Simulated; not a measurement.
# EuSi2Ni2: which magnetic order is lowest, part 2 of 2

A self-consistent run ends on one state, which hangs on the start. Several orders of EuSi2Ni2 are therefore started and their energies compared.

Plane-wave spin-polarised DFT; first run at LDA with U = 6 eV on Eu f; each input names its own settings.

So far, largest site moment (μB): step 2 (start 1: ferro +++) 6.83; step 3 (order 2, typed as ferri ++−) 6.83; step 4 (run 3 (antiferro q=(0,1/2,0) +−+−−+)) 6.82.

**5. Start 4: antiferro q=(1/2,1/2,1/2) +−+−+−**

Level of this step: LDA with U = 6 eV on Eu f; plane-wave spin-polarised DFT, collinear, default PAW files, self-consistent single point.

A self-consistent run from these starting moments shows which magnetic state they lead to.

The cell is doubled to 10 atoms to hold this order.

This run holds the same structure in another cell (a 5.629 → 11.258 Å, b 11.258 → 9.725 Å, c 5.629 → 4.011 Å, α 138.3 → 90.0°, β 138.3 → 69.1°, γ 60.5 → 30.3°).

The input, input.yaml:

```yaml
crystal:
  lattice:
    - [-4.0114629514, 4.0114629514, 9.7245254144]
    - [0.0, 0.0, 9.7245254144]
    - [0.0, 4.0114629514, 0.0]
  atoms:
    - { symbol: Eu, position: [0.0, 0.0, 0.0], spin: 7.0 }
    - { symbol: Eu, position: [0.5, 0.0, 0.0], spin: -7.0 }
    - { symbol: Si, position: [0.0, 0.63324581, 0.0] }
    - { symbol: Si, position: [0.5, 0.63324581, 0.0] }
    - { symbol: Si, position: [0.0, 0.36675419, 0.0] }
    - { symbol: Si, position: [0.5, 0.36675419, 0.0] }
    - { symbol: Ni, position: [0.5, 0.75, 0.5], spin: 1.0 }
    - { symbol: Ni, position: [0.0, 0.75, 0.5], spin: -1.0 }
    - { symbol: Ni, position: [0.0, 0.25, 0.5], spin: 1.0 }
    - { symbol: Ni, position: [0.5, 0.25, 0.5], spin: -1.0 }
magnetization:
  spin_polarized: true
kpoints:
  mp_grid: { grid: [7, 14, 14] }
hamiltonian:
  xc: lda
  hubbard:
    sites: [{ species: Eu, l: f, u_eff: 6.0 }]
    projectors: ortho-atomic
scf:
  occupations: { method: fermi_dirac, width: 0.1 }
  lower_state_search: "off"
checkpoint:
  write: ground.run
  compress: false
  write_wavefunctions: false
  write_every: 100000
```

Run with:

```sh
$ dft run input.yaml --threads 4 --pin off --max-ram 8192MiB --backend cpu --events-out ev --progress --plain --runs-dir out
```

Numbers of over 12 decimals in the logs are rounded to 6 here.

The log of the run:

```text
[...]
Crystal: 10 atoms, lattice volume = 156.485 Å³
Basis set: ecut = 420 eV, 3049 PW (Γ)
Bands: 84, of which v1, the nominal top of the filled ones, is band 61 counted from 1 (60 counted from 0)
Symmetry: 8 space group operations
[...]
k-points: 144 of 1372 (time reversal used)
[...]
Starting moments: Σ|m| = 18 μB on 6 of 10 sites
[...]
Free energy (F): -42665.786354 eV
[...]
Internal energy: -42665.558344 eV  (E = F + TS)
E sigma→0 (E₀):  -42665.672349 eV
Entropy (-TS):   -0.228010 eV (-22.801 meV/atom)
Fermi energy:    13.199864 eV
[...]
Occupation matrices written to <dir>
[key lines of the parts left out:]
SCF converged after 17 iterations
Magnetization: 0.0000 μB (61.0000 up, 61.0000 down)
```

Elapsed: 2.2 min, on 4 threads of Arm Neoverse V1, shared host; peak memory 2.8 GiB; 8.6 min of CPU time.

The run ends antiferromagnetic, with moments up to 6.83 μB; some typed moments fell under 0.15 μB, 0.599 meV an atom below the first run in free energy.

**6. Run 5 (antiferro q=(0,1/2,0) +−+−+−)**

The density is converged from the given moments; the state reached depends on that start.

This order needs a doubled cell of 10 atoms.

input.yaml, the sections that differ from step 5:

```yaml
crystal:
  lattice:
    - [-2.0057314757, 2.0057314757, 4.8622627072]
    - [4.0114629514, -4.0114629514, 9.7245254144]
    - [2.0057314757, 2.0057314757, -4.8622627072]
  atoms:
    - { symbol: Eu, position: [0.0, 0.0, 0.0], spin: 7.0 }
    - { symbol: Eu, position: [0.0, 0.5, 0.0], spin: -7.0 }
    - { symbol: Si, position: [0.63324581, 0.316622905, 0.0] }
    - { symbol: Si, position: [0.63324581, 0.816622905, 0.0] }
    - { symbol: Si, position: [0.36675419, 0.183377095, 0.0] }
    - { symbol: Si, position: [0.36675419, 0.683377095, 0.0] }
    - { symbol: Ni, position: [0.25, 0.375, 0.5], spin: 1.0 }
    - { symbol: Ni, position: [0.25, 0.875, 0.5], spin: -1.0 }
    - { symbol: Ni, position: [0.75, 0.125, 0.5], spin: 1.0 }
    - { symbol: Ni, position: [0.75, 0.625, 0.5], spin: -1.0 }
kpoints:
  mp_grid: { grid: [14, 7, 14] }
# magnetization, hamiltonian, scf, checkpoint: as in step 5
```

The log of the run:

```text
[...]
Crystal: 10 atoms, lattice volume = 156.485 Å³
Basis set: ecut = 420 eV, 3053 PW (Γ)
Bands: 84, of which v1, the nominal top of the filled ones, is band 61 counted from 1 (60 counted from 0)
Symmetry: 2 space group operations
[...]
k-points: 372 of 1372 (time reversal used)
[...]
Starting moments: Σ|m| = 18 μB on 6 of 10 sites
[...]
Free energy (F): -42665.773525 eV
[...]
Internal energy: -42665.543452 eV  (E = F + TS)
E sigma→0 (E₀):  -42665.658489 eV
Entropy (-TS):   -0.230073 eV (-23.007 meV/atom)
Fermi energy:    13.200733 eV
[...]
Occupation matrices written to <dir>
[key lines of the parts left out:]
SCF converged after 19 iterations
Magnetization: 0.0000 μB (61.0000 up, 61.0000 down)
```

Run time: 5.1 min. Hardware: 4 threads; peak memory 6.2 GiB.

The run ends antiferromagnetic, with moments up to 6.82 μB; some typed moments fell under 0.15 μB, 0.684 meV an atom above the first run in free energy.

**7. Ranking**

Lowest of the starts tried; no proof of the ground state; magnetic atoms are those with over 0.25 μB in the lowest state with moments; «order kept» is no where a typed moment turned over or fell under 0.15 μB. Ranking, by row:

```tsv
typed order	final state	order kept	energy over the lowest (meV an atom)	energy (meV a magnetic atom)	largest moment (μB)	net moment (μB a cell)	atoms
antiferro q=(1/2,1/2,1/2) +-+-+-	antiferromagnetic	no	0	0	6.826	0	10
ferro +++	ferromagnetic	no	0.599	2.996	6.832	7.133	5
ferri ++-	ferromagnetic	no	0.599	2.996	6.832	7.133	5
antiferro q=(0,1/2,0) +-+-+-	antiferromagnetic	no	1.283	6.414	6.821	0	10
antiferro q=(0,1/2,0) +-+--+	antiferromagnetic	no	1.283	6.414	6.821	0	10
```

**8. Summary of results**

| Quantity | Value |
| --- | --- |
| lowest state found | antiferromagnetic (typed antiferro q=(1/2,1/2,1/2) +−+−+−) |
| largest site moment in that state | 6.83 μB |
| net moment a cell in that state | 0 μB |
| next state | ferromagnetic, 3.00 meV a magnetic atom higher |

What this shows: Of the runs that finished, the antiferromagnetic state from the start «antiferro q=(1/2,1/2,1/2) +−+−+−» lies lowest, with moments up to 6.83 μB, 3.0 meV a magnetic atom below the next, a ferromagnetic state. These are free energies at a smearing of 0.1 eV; extrapolated to zero width the step to the next state is 3.76 meV a magnetic atom.

To bear in mind: Only free energies at a smearing of 0.1 eV are compared; with states at the Fermi level the differences shift at zero width. Only 3 distinct collinear end states were compared; further patterns, canted and longer-period orders are not in the ranking. The cell is a computed entry of a database, at its computed volume; whether it is the phase that this substance takes at low temperature was not checked, so the results belong to this structure alone. The program's own search for lower states was off in the run that this rests on. The 4f shell is half filled, so it carries no orbital moment to first order.

[Logs and program files are shortened in this print: banners, set-up blocks, solver, clock and traceback lines can be left out without a mark of their own.]

[Logs are printed without paths, hosts, clocks, repeated set-up lines and the standing remarks that a program may print on its own settings, such as how far it seeks lower states.]

[Hosts, paths, dates, database ids (printed as entryN), source tags and the programs' standing remarks are cut or masked in the printed files.]

[Where a cell is said to come from a database of computed structures, the database is the Materials Project.]
